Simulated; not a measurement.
## What goes wrong in a band-gap calculation: SrTiO3 (Tausonite)

How do typical input mistakes show in the output? The test case is SrTiO3 (Tausonite).

Calculated with an electronic-structure code; DFT, PBE, plane waves, PAW.

### Step 1. The structure

The structure is cubic, space group Pm-3m (No. 221). Conventional cell: a = 3.905 Å, b = 3.905 Å, c = 3.905 Å, α = 90.00°, β = 90.00°, γ = 90.00°. Nearest to Sr lie 12 O at 2.76 Å. Ti has 6 O at 1.95 Å nearest. Nearest to O lie 2 Ti at 1.95 Å and 4 Sr at 2.76 Å. Farther neighbours and most contacts between anions are not listed.

As a file:

```cif
data_structure
_symmetry_space_group_name_H-M 'P 1'
_symmetry_Int_Tables_number 1
_cell_length_a 3.9053
_cell_length_b 3.9053
_cell_length_c 3.9053
_cell_angle_alpha 90.000
_cell_angle_beta 90.000
_cell_angle_gamma 90.000
_cell_volume 59.56
loop_
_atom_site_label
_atom_site_type_symbol
_atom_site_fract_x
_atom_site_fract_y
_atom_site_fract_z
_atom_site_occupancy
Sr1 Sr 0.50000 0.50000 0.50000 1
Ti2 Ti 0.00000 0.00000 0.00000 1
O3 O 0.50000 0.00000 0.00000 1
O4 O 0.00000 0.50000 0.00000 1
O5 O 0.00000 0.00000 0.50000 1
```

The cell and positions come from the Crystallography Open Database and are kept as given unless a step says otherwise. The default PAW set here is soft_2. Its files were made with PBE.

### Step 2. The sound run: PBE bands

Levels along a band path, at the cheap level, show where the edges lie and whether the meshes to come will hold them.

input.yaml

```yaml
crystal:
  lattice:
    - [3.90528, 0.0, 0.0]
    - [0.0, 3.90528, 0.0]
    - [0.0, 0.0, 3.90528]
  atoms:
    - { symbol: Sr, position: [0.5, 0.5, 0.5] }
    - { symbol: Ti, position: [0.0, 0.0, 0.0] }
    - { symbol: O, position: [0.5, 0.0, 0.0] }
    - { symbol: O, position: [0.0, 0.5, 0.0] }
    - { symbol: O, position: [0.0, 0.0, 0.5] }
kpoints:
  mp_grid: { grid: [6, 6, 6] }
  band_path:
    path:
      - [[0.0, 0.0, 0.0], [0.0, 0.5, 0.0], [0.5, 0.5, 0.0], [0.0, 0.0, 0.0], [0.5, 0.5, 0.5], [0.0, 0.5, 0.0]]
      - [[0.5, 0.5, 0.5], [0.5, 0.5, 0.0]]
    npoints: 10
hamiltonian:
  xc: pbe
scf:
  occupations: { method: fermi_dirac, width: 0.02 }
  n_extra_bands: 5
output:
  eigenvalues: true
  write_density: true
  write_potential: true
  elf: true
  volumetric_format: npy
```

The run is started by

```sh
dft run input.yaml --threads 3 --pin off --max-ram 92160MiB --backend cuda --events-out ev --progress --plain --runs-dir out --devices 1 --max-vram 13GiB  # rebuilt from the run's record
```

Numbers of over 12 decimals in the logs are rounded to 6 here.

What it wrote:

```text
scf.n_extra_bands = 5 over 20 filled bands (N_el = 40.0): the run solves 25 bands
GPUs: using 1 of 1 available (devices: 1).
Engine: dft, x86_64-unknown-linux-gnu
Pseudopotentials: kind: paw
Pseudopotential: Sr, paw, valence charge 10, recommended cutoff 420 eV (normal), Sr.paw
Pseudopotential: Ti, paw, valence charge 12, recommended cutoff 420 eV (normal), Ti.paw
Pseudopotential: O, paw, valence charge 6, recommended cutoff 420 eV (normal), O.paw
Functional definition: PBE
  parameter kappa = 0.804
  parameter beta = 0.066725
  exchange = pbe_x(kappa = kappa, mu = beta*pi^2/3)
  correlation = pbe_c(beta = beta)
device memory: the entry about to start is reckoned to put 0.9 GiB on a device that reports 50.3 GiB free (of which the cap on the GPU budget leaves the run 13.0 GiB)
GPU FFT provider: cuFFT
GPU libraries: cuBLAS 13.8.2, cuFFT 12.4.0, cuSOLVER 12.3.4
Crystal: 5 atoms, lattice volume = 59.560 Å³
Basis set: ecut = 420 eV, 1189 PW (Γ)
Bands: 25, of which v1, the nominal top of the filled ones, is band 20 counted from 1 (19 counted from 0)
Symmetry: 48 space group operations
Space group: Pm-3m (ITA 221), of the structure as read, at distance tolerance 3.9e-5 Å
k-points: 20 of 216
Non-local potential: Sr, projectors of the file, l = 0: 3, l = 1: 2, l = 2: 2
Non-local potential: Ti, projectors of the file, l = 0: 3, l = 1: 2, l = 2: 3, l = 3: 1
Non-local potential: O, projectors of the file, l = 0: 2, l = 1: 2, l = 2: 1
PAW form: soft (Blöchl's): semilocal exchange-correlation on the pseudo side does not see the compensation charge
PAW one-centre angular grid: Sr, 110 points (default); XC on 64 Gauss nodes
PAW one-centre angular grid: Ti, 590 points (default); XC on 64 Gauss nodes
PAW one-centre angular grid: O, 110 points (default); XC on 64 Gauss nodes
Initial density: superposition of atomic densities (neutral atoms: chi_scale 0, normalization atom), corrected by the library's trained network
Initial wavefunctions: pseudopotential atomic-orbital guess
GPU buffer pool allocated for 19683 grid points (all kernels)
GPU transforms: local potential and band sums: pruned to the plane-wave sphere, on 25×27×27
Functional: x = pbe(κ = 0.804, μ = 0.219515), c = pbe(β = 0.066725)
SCF iter   1: F=—  HF=-7754.466479 eV  |F-HF|=—  |Δ(HF+E_count)|=         —  Δρ=1.96e-3  dr2=1.09e-3  ethr=1.77e-3  ⟨swp⟩=7.8  Hψ=2658  notcnv=0
preconditioner: auto → Resta (q_TF=auto, 2.553 Å⁻¹)  ε∞=5.6  [insulator: Δε(μ)=1.868 eV  Ē_g=12.253 eV  σ=0.020 eV  W_gap=1.00  n_scr=18 (ndim 8)  ℏωp=26.4 eV  f_vac=0.000  D(μ)=0.00/eV (n_scr^D=0)  ε∞_Penn≈5.6]
SCF iter   2: F=—  HF=-7754.467454 eV  |F-HF|=—  |Δ(HF+E_count)|=   9.75e-4  Δρ=9.51e-4  dr2=2.27e-4  ethr=2.72e-6  ⟨swp⟩=3.0  Hψ=1071  notcnv=0  defer=19
SCF iter   3: F=—  HF=-7754.467614 eV  |F-HF|=—  |Δ(HF+E_count)|=   1.60e-4  Δρ=1.19e-4  dr2=1.11e-5  ethr=5.68e-7  ⟨swp⟩=2.3  Hψ=672  notcnv=0  defer=20
SCF iter   4: F=—  HF=-7754.467641 eV  |F-HF|=—  |Δ(HF+E_count)|=   2.69e-5  Δρ=4.47e-5  dr2=1.77e-6  ethr=2.78e-8  ⟨swp⟩=2.4  Hψ=710  notcnv=0  defer=20
iter 5 did not close the SCF: its close was put off for the readings that it lacked (scf_convergence_deferred on its scf_iter line)
SCF iter   5: F=-7754.467641 eV  HF=-7754.467641 eV  |F-HF|=4.14e-8  |Δ(HF+E_count)|=   3.12e-7  Δρ=1.06e-5  dr2=5.42e-8  ethr=4.44e-9  ⟨swp⟩=2.6  Hψ=812  notcnv=0  defer=20
SCF iter   6: F=-7754.467641 eV  HF=-7754.467641 eV  |F-HF|=1.34e-10  |Δ(HF+E_count)|=   1.23e-8  Δρ=2.65e-6  dr2=3.17e-9  ethr=1.35e-10  ⟨swp⟩=5.3  Hψ=1712  notcnv=0
SCF 1 converged in 6 iterations: F = -7754.467641 eV  dr2 = 3.17e-9
[...]
device memory: the entry about to start is reckoned to put 1.4 GiB on a device that reports 50.6 GiB free (of which the cap on the GPU budget leaves the run 13.0 GiB)
NSCF: frozen V_eff on 62 k-points, pencils in batches of 32, up to order 112
SCF converged after 6 iterations
Free energy (F): -7754.467641 eV
Harris-Foulkes:  -7754.467641 eV  (|F-HF|=1.34e-10)
Internal energy: -7754.467641 eV  (E = F + TS)
E sigma→0 (E₀):  -7754.467641 eV
Fermi energy:    10.937393 eV
--- Per-component energies (eV) ---
  E_band       = -204.884141
  E_kinetic    = 1048.522298
  E_local      = -2384.444576  (includes V_loc(G=0)·N_el)
  E_nonlocal   = 348.037745
  E_hartree    = 834.931712
  E_xc         = -496.672941
  E_vxc        = -572.528952  (∫ρ·V_xc dr)
  E_paw        = -4213.754511  (= ΣΔE_a)
  E_vpaw       = -314.342119  (= ΣTr[D̂ρ^β])
  E_aug_tail   = 0.007572  (compensation charges beyond the density's cutoff)
  E_ewald      = -2891.094941
  E_smearing   = -0.000000  (= −TS)
  E_closure    = 0.000000  (closes the sum)
  Σ components = -7754.467641   (vs F -7754.467641, Δ=0.00e0)
--- Band table (eV; the first three rows and the last of 20) ---
  k-point 0: bands = [... 16 lower, 8.8189, 9.6461, 9.6461, 9.6461, 11.8774, 11.8774, 11.8774, 14.3355, ... 1 higher]
  k-point 1: bands = [... 16 lower, 8.5927, 8.8904, 9.4974, 9.4974, 11.9173, 12.4479, 12.4479, 14.3409, ... 1 higher]
  k-point 2: bands = [... 16 lower, 7.9128, 8.1957, 9.3322, 9.3322, 12.0000, 13.3760, 13.3760, 14.3474, ... 1 higher]
  k-point 19: bands = [... 16 lower, 6.2700, 9.9914, 9.9914, 9.9914, 14.4789, 14.4789, 14.4789, 16.9686, ... 1 higher]
```

Elapsed: 10 s, on 1 × NVIDIA H100 80GB HBM3 (shared by 6 runs) with 3 threads of AMD EPYC 7R13 (Zen 3), shared host; peak memory 0.95 GiB; 4.3 s of CPU time.

Numbers from this step:

- filled bands: 20
- gap: 1.886 eV
- valence top at: R
- conduction bottom at: Γ
- least direct gap: 2.231 eV

The gap is indirect, with the least direct gap 0.35 eV higher.

### Step 3. Faulty input 1

input.yaml, the sections that differ from step 2:

```yaml
kpoints:
  mp_grid: { grid: [3, 3, 3] }
output:
  eigenvalues: true
# crystal, hamiltonian, scf: as in step 2
```

What it wrote:

```text
[...]
GPUs: using 1 of 1 available (devices: 1).
[...]
concurrent solve slots: 2 of 3 are kept, ahead of what memory takes: no pass of the eigensolver takes more rounds on 2
[...]
GPU FFT provider: cuFFT
GPU libraries: cuBLAS 13.8.2, cuFFT 12.4.0, cuSOLVER 12.3.4
Crystal: 5 atoms, lattice volume = 59.560 Å³
Basis set: ecut = 420 eV, 1189 PW (Γ)
Bands: 25, of which v1, the nominal top of the filled ones, is band 20 counted from 1 (19 counted from 0)
[... 1 set-up line left out ...]
[...]
k-points: 4 of 27
[...]
GPU buffer pool allocated for 19683 grid points (all kernels)
[...]
SCF iter   1: F=—  HF=-7754.363298 eV  |F-HF|=—  |Δ(HF+E_count)|=         —  Δρ=3.10e-3  dr2=6.25e-3  ethr=1.77e-3  ⟨swp⟩=7.2  Hψ=512  notcnv=0
[...]
SCF iter   6: F=-7754.363718 eV  HF=-7754.363718 eV  |F-HF|=6.70e-9  |Δ(HF+E_count)|=   3.37e-9  Δρ=4.23e-6  dr2=2.22e-8  ethr=2.50e-10  ⟨swp⟩=6.8  Hψ=288  notcnv=0
SCF 1 converged in 6 iterations: F = -7754.363718 eV  dr2 = 2.22e-8
[...]
SCF converged after 6 iterations
Free energy (F): -7754.363718 eV
[...]
Internal energy: -7754.363718 eV  (E = F + TS)
E sigma→0 (E₀):  -7754.363718 eV
Fermi energy:    10.765496 eV
[...]
--- Band table (eV) ---
  k-point 0: bands = [... 16 lower, 8.8394, 9.6671, 9.6671, 9.6671, 11.8165, 11.8165, 11.8165, 14.2642, ... 1 higher]
  k-point 1: bands = [... 16 lower, 7.9204, 8.2141, 9.3515, 9.3515, 11.9362, 13.3229, 13.3229, 14.2759, ... 1 higher]
  k-point 2: bands = [... 16 lower, 8.2285, 8.5208, 8.6246, 9.5601, 13.2963, 13.3932, 13.7357, 15.1009, ... 1 higher]
  k-point 3: bands = [... 16 lower, 6.5800, 9.3952, 9.3952, 9.6930, 13.8648, 13.9018, 13.9018, 17.3024, ... 1 higher]
```

The job ended after 6.4 s (1 × NVIDIA H100 80GB HBM3 (shared by 6 runs) with 3 threads; peak memory 0.89 GiB).

It printed:

| Item | Value |
| --- | --- |
| Fermi energy | 10.77 eV |
| gap | 2.123 eV |
| least direct gap | 2.149 eV |

**Question.** What is the fault?

The run ended normally, though the input holds a fault or crude settings.

The fault: gap read off a coarse mesh, no band path. The gap is then the least over a few points, which may miss the edges; the density is rough too. The gap by band count reads 2.12 eV against 1.89 eV.

### Step 4. Faulty input 2

input.yaml, the sections that differ from step 3:

```yaml
kpoints:
  mp_grid: { grid: [6, 6, 6] }
  band_path:
    path: [[0.0, 0.0, 0.0], [0.0, 0.5, 0.0], [0.5, 0.5, 0.0], [0.5, 0.5, 0.5]]
    npoints: 1
scf:
  occupations: { method: fermi_dirac, width: 0.02 }
  n_extra_bands: 5
  max_iter: 60
output:
  eigenvalues: true
  write_density: true
  write_potential: true
  elf: true
  volumetric_format: npy
basis:
  ecutwfc: 100
# crystal, hamiltonian: as in step 3
```

What it wrote:

```text
Warning: basis.ecutwfc = 100 eV is below the records' recommended 420 eV, and the density's cutoff is lower with it unless basis.ecutrho_ratio is high enough to keep the records' density cutoff: compare with a run at a higher cutoff
Warning: basis.ecutrho_ratio 4 (ecutrho = 400 eV, dense FFT grid 15×15×15): the grid does not resolve the core-correction charge of O (measure 0.52 e/Å^2.5), Ti (0.46), Sr (0.39); warned from 0.08. The energy and each atom's force then go with where the atoms sit on the grid: [figures from the program's tests cut] If this deck is also warned that a cutoff or its ratio is below what is recommended, mend that before an [...]
[...]
GPUs: using 1 of 1 available (devices: 1).
[...]
GPU FFT provider: cuFFT
GPU libraries: cuBLAS 13.8.2, cuFFT 12.4.0, cuSOLVER 12.3.4
Crystal: 5 atoms, lattice volume = 59.560 Å³
Basis set: ecut = 100 eV, 147 PW (Γ)
Bands: 25, of which v1, the nominal top of the filled ones, is band 20 counted from 1 (19 counted from 0)
[... 1 set-up line left out ...]
[...]
k-points: 20 of 216
[...]
GPU buffer pool allocated for 3375 grid points (all kernels)
[...]
SCF iter   1: F=—  HF=-7580.301796 eV  |F-HF|=—  |Δ(HF+E_count)|=         —  Δρ=5.67e-1  dr2=1.21e2  ethr=1.77e-3  ⟨swp⟩=6.5  Hψ=2443  notcnv=0
[...]
SCF iter   8: F=-7510.436815 eV  HF=-7510.436815 eV  |F-HF|=1.10e-9  |Δ(HF+E_count)|=   2.29e-7  Δρ=2.86e-6  dr2=3.69e-9  ethr=2.50e-10  ⟨swp⟩=4.1  Hψ=1595  notcnv=0
SCF 1 converged in 8 iterations: F = -7510.436815 eV  dr2 = 3.69e-9
[...]
NSCF: frozen V_eff on 4 k-points
SCF converged after 8 iterations
Free energy (F): -7510.436815 eV
[...]
Internal energy: -7510.436814 eV  (E = F + TS)
E sigma→0 (E₀):  -7510.436815 eV
Entropy (-TS):   -0.000000 eV (-0.000 meV/atom)
Fermi energy:    14.057250 eV
[...]
--- Band table (eV; the first three rows and the last of 20) ---
  k-point 0: bands = [... 16 lower, 8.6307, 13.8212, 13.8212, 13.8212, 14.3000, 14.3000, 14.3000, 14.5780, ... 1 higher]
  k-point 1: bands = [... 16 lower, 10.0742, 10.8412, 12.5712, 12.5712, 14.3319, 15.6947, 15.9623, 16.4346, ... 1 higher]
  k-point 2: bands = [... 16 lower, 9.7894, 10.7299, 12.1831, 12.1831, 14.9770, 16.6893, 17.0515, 18.3963, ... 1 higher]
  k-point 19: bands = [... 16 lower, 8.6934, 12.9568, 12.9568, 12.9568, 19.1603, 19.1603, 19.1603, 19.6800, ... 1 higher]
```

Run time: 8.6 s. Hardware: 1 × NVIDIA H100 80GB HBM3 (shared by 6 runs) with 3 threads; peak memory 0.9 GiB; 4.2 s of CPU time.

It printed:

- Fermi energy: 14.06 eV
- gap: 0.4787 eV
- least direct gap: 0.4787 eV

What is the fault?

The run ended normally, though the input holds a fault or crude settings.

The fault: cutoff far too low. The basis can't hold the pseudo-orbitals, so levels and energy are far off. The gap by band count reads 0.48 eV against 1.89 eV.

### Step 5. Faulty input 3

input.yaml

```yaml
crystal:
  lattice:
    - [3.90528, 0.0, 0.0]
    - [0.0, 3.90528, 0.0]
    - [0.0, 0.0, 3.90528]
  atoms:
    - { symbol: Sr, position: [0.5, 0.5, 0.5] }
    - { symbol: Ti, position: [0.0, 0.0, 0.0] }
    - { symbol: O, position: [0.5, 0.0, 0.0] }
    - { symbol: O, position: [0.0, 0.5, 0.0] }
    - { symbol: O, position: [0.0, 0.0, 0.5] }
kpoints:
  mp_grid: { grid: [6, 6, 6] }
hamiltonian:
  xc: hse
scf:
  occupations: { method: fixed }
  n_extra_bands: 5
output:
  eigenvalues: true
```

What it wrote:

```text
Error: YAML parse error: error: line 15 column 7: hamiltonian.xc: unknown variant `hse`, expected one of `lda`, `lda-pw`, `pw92`, `pbe`, `pbesol`, `rpbe`, `revpbe`, `blyp`, `pbe0`, `revpbe0`, `b3lyp`, `b3lyp5`, `hse06`, `wpbeh`, `hiss`, `lc_wpbe`, `cam_b3lyp`, `hf`, `r2scan`, `r2scanh`, `r2scan0`, `r2scan50`
  --> <input>:15:7
   |
13 |   mp_grid: { grid: [6, 6, 6] }
14 | hamiltonian:
15 |   xc: hse
   |       ^ hamiltonian.xc: unknown variant `hse`, expected one of `lda`, `lda-pw`, `pw92`, `pbe`, `pbesol`, `rpbe`, `revpbe`, `blyp`, `pbe0`, `revpbe0`, `b3lyp`, `b3lyp5`, `hse06`, `wpbeh`, `hiss`, `lc_wpbe`, `cam_b3lyp`, `hf`, `r2scan`, `r2scanh`, `r2scan0`, `r2scan50`
16 | scf:
17 |   occupations: { method: fixed }
   |
```

It took 0.04 s on 3 threads; peak memory 0.026 GiB.

Question: What is the fault?

The run ended with an error.

The program's message: “Error: YAML parse error: error: line 15 column 7: hamiltonian.xc: unknown variant `hse`, expected one of `lda`, `lda-pw`, `pw92`, `pbe`, `pbesol`, `rpbe`, `revpbe`, `blyp`, `pbe0`, `revpbe0`, `b3lyp`, …”

The fault: a key or word of another program. The word belongs to another program; here the wavefunction cutoff is basis.ecutwfc, the mesh kpoints.mp_grid and the screened hybrid hse06.

### Step 6. Faulty input 4

Edit input.yaml of step 5 so:

```diff
@@ -12,7 +12,7 @@
 kpoints:
-  mp_grid: { grid: [6, 6, 6] }
+  mp_grid: { grid: [1, 1, 1] }
 hamiltonian:
-  xc: hse
+  xc: pbe
 scf:
-  occupations: { method: fixed }
+  occupations: { method: fermi_dirac, width: 0.02 }
   n_extra_bands: 5
```

What it wrote:

```text
[...]
GPUs: using 1 of 1 available (devices: 1).
[...]
GPU FFT provider: cuFFT
GPU libraries: cuBLAS 13.8.2, cuFFT 12.4.0, cuSOLVER 12.3.4
Crystal: 5 atoms, lattice volume = 59.560 Å³
Basis set: ecut = 420 eV, 1189 PW (Γ)
Bands: 25, of which v1, the nominal top of the filled ones, is band 20 counted from 1 (19 counted from 0)
[... 1 set-up line left out ...]
[...]
k-points: 1
[...]
GPU buffer pool allocated for 19683 grid points (all kernels)
[...]
SCF iter   1: F=—  HF=-7738.863473 eV  |F-HF|=—  |Δ(HF+E_count)|=         —  Δρ=1.38e-1  dr2=1.27e1  ethr=1.77e-3  ⟨swp⟩=7.0  Hψ=126  notcnv=0
[...]
SCF iter  46: F=-7735.799573 eV  HF=-7735.799573 eV  |F-HF|=8.45e-9  |Δ(HF+E_count)|=  5.03e-10  Δρ=3.49e-6  dr2=9.20e-9  ethr=2.50e-10  ⟨swp⟩=2.0  Hψ=32  notcnv=0
SCF 1 converged in 46 iterations: F = -7735.799573 eV  dr2 = 9.20e-9
[...]
SCF converged after 46 iterations
Free energy (F): -7735.799573 eV
[...]
Internal energy: -7735.689798 eV  (E = F + TS)
E sigma→0 (E₀):  -7735.744685 eV
Entropy (-TS):   -0.109776 eV (-21.955 meV/atom)
Fermi energy:    10.862655 eV
[...]
--- Band table (eV) ---
  k-point 0: bands = [... 16 lower, 9.9952, 10.8311, 10.8311, 10.8311, 10.8942, 10.8942, 10.8942, 13.3248, ... 1 higher]
```

Elapsed: 8.7 s, on 1 × NVIDIA H100 80GB HBM3 (shared by 6 runs) with 3 threads; peak memory 0.83 GiB; 3.7 s of CPU time.

It printed:

| Quantity | Value |
| --- | --- |
| Fermi energy | 10.86 eV |
| gap | 0.06315 eV |
| least direct gap | 0.06315 eV |

Question: What is the fault?

The run ended normally, though the input holds a fault or crude settings.

The fault: gap read at the zone centre alone. One k point gives a poor density, and only the levels at Γ. The gap by band count reads 0.06 eV against 1.89 eV.

### Step 7. Summary of results

```yaml
sound_run: gap 1.89 eV
gap_read_off_a_coarse_mesh_no_band_path: converged, gap 2.12 eV
cutoff_far_too_low: converged, gap 0.48 eV
a_key_or_word_of_another_program: refused
gap_read_at_the_zone_centre_alone: converged, gap 0.06 eV
```

3 of the 4 faulty inputs ran to the end and printed a gap: a normal exit is no proof of a sound input, and warnings, forces and pressure in the log are worth a look.

[Paths, hosts, dates, memory and timing lines, banners, echoed tables and standing remarks are left out of the program output.]

[Logs are printed without paths, hosts, clocks, repeated set-up lines and the standing remarks that a program may print on its own settings, such as how far it seeks lower states.]

[Runs of the session that timed out or met a known fault of the program may be left out.]

[Cells called generated may have been cut or substituted from an entry of the Crystallography Open Database or the Materials Project.]

[Hosts, paths, dates, database ids (printed as entryN), source tags and the programs' standing remarks are cut or masked in the printed files.]
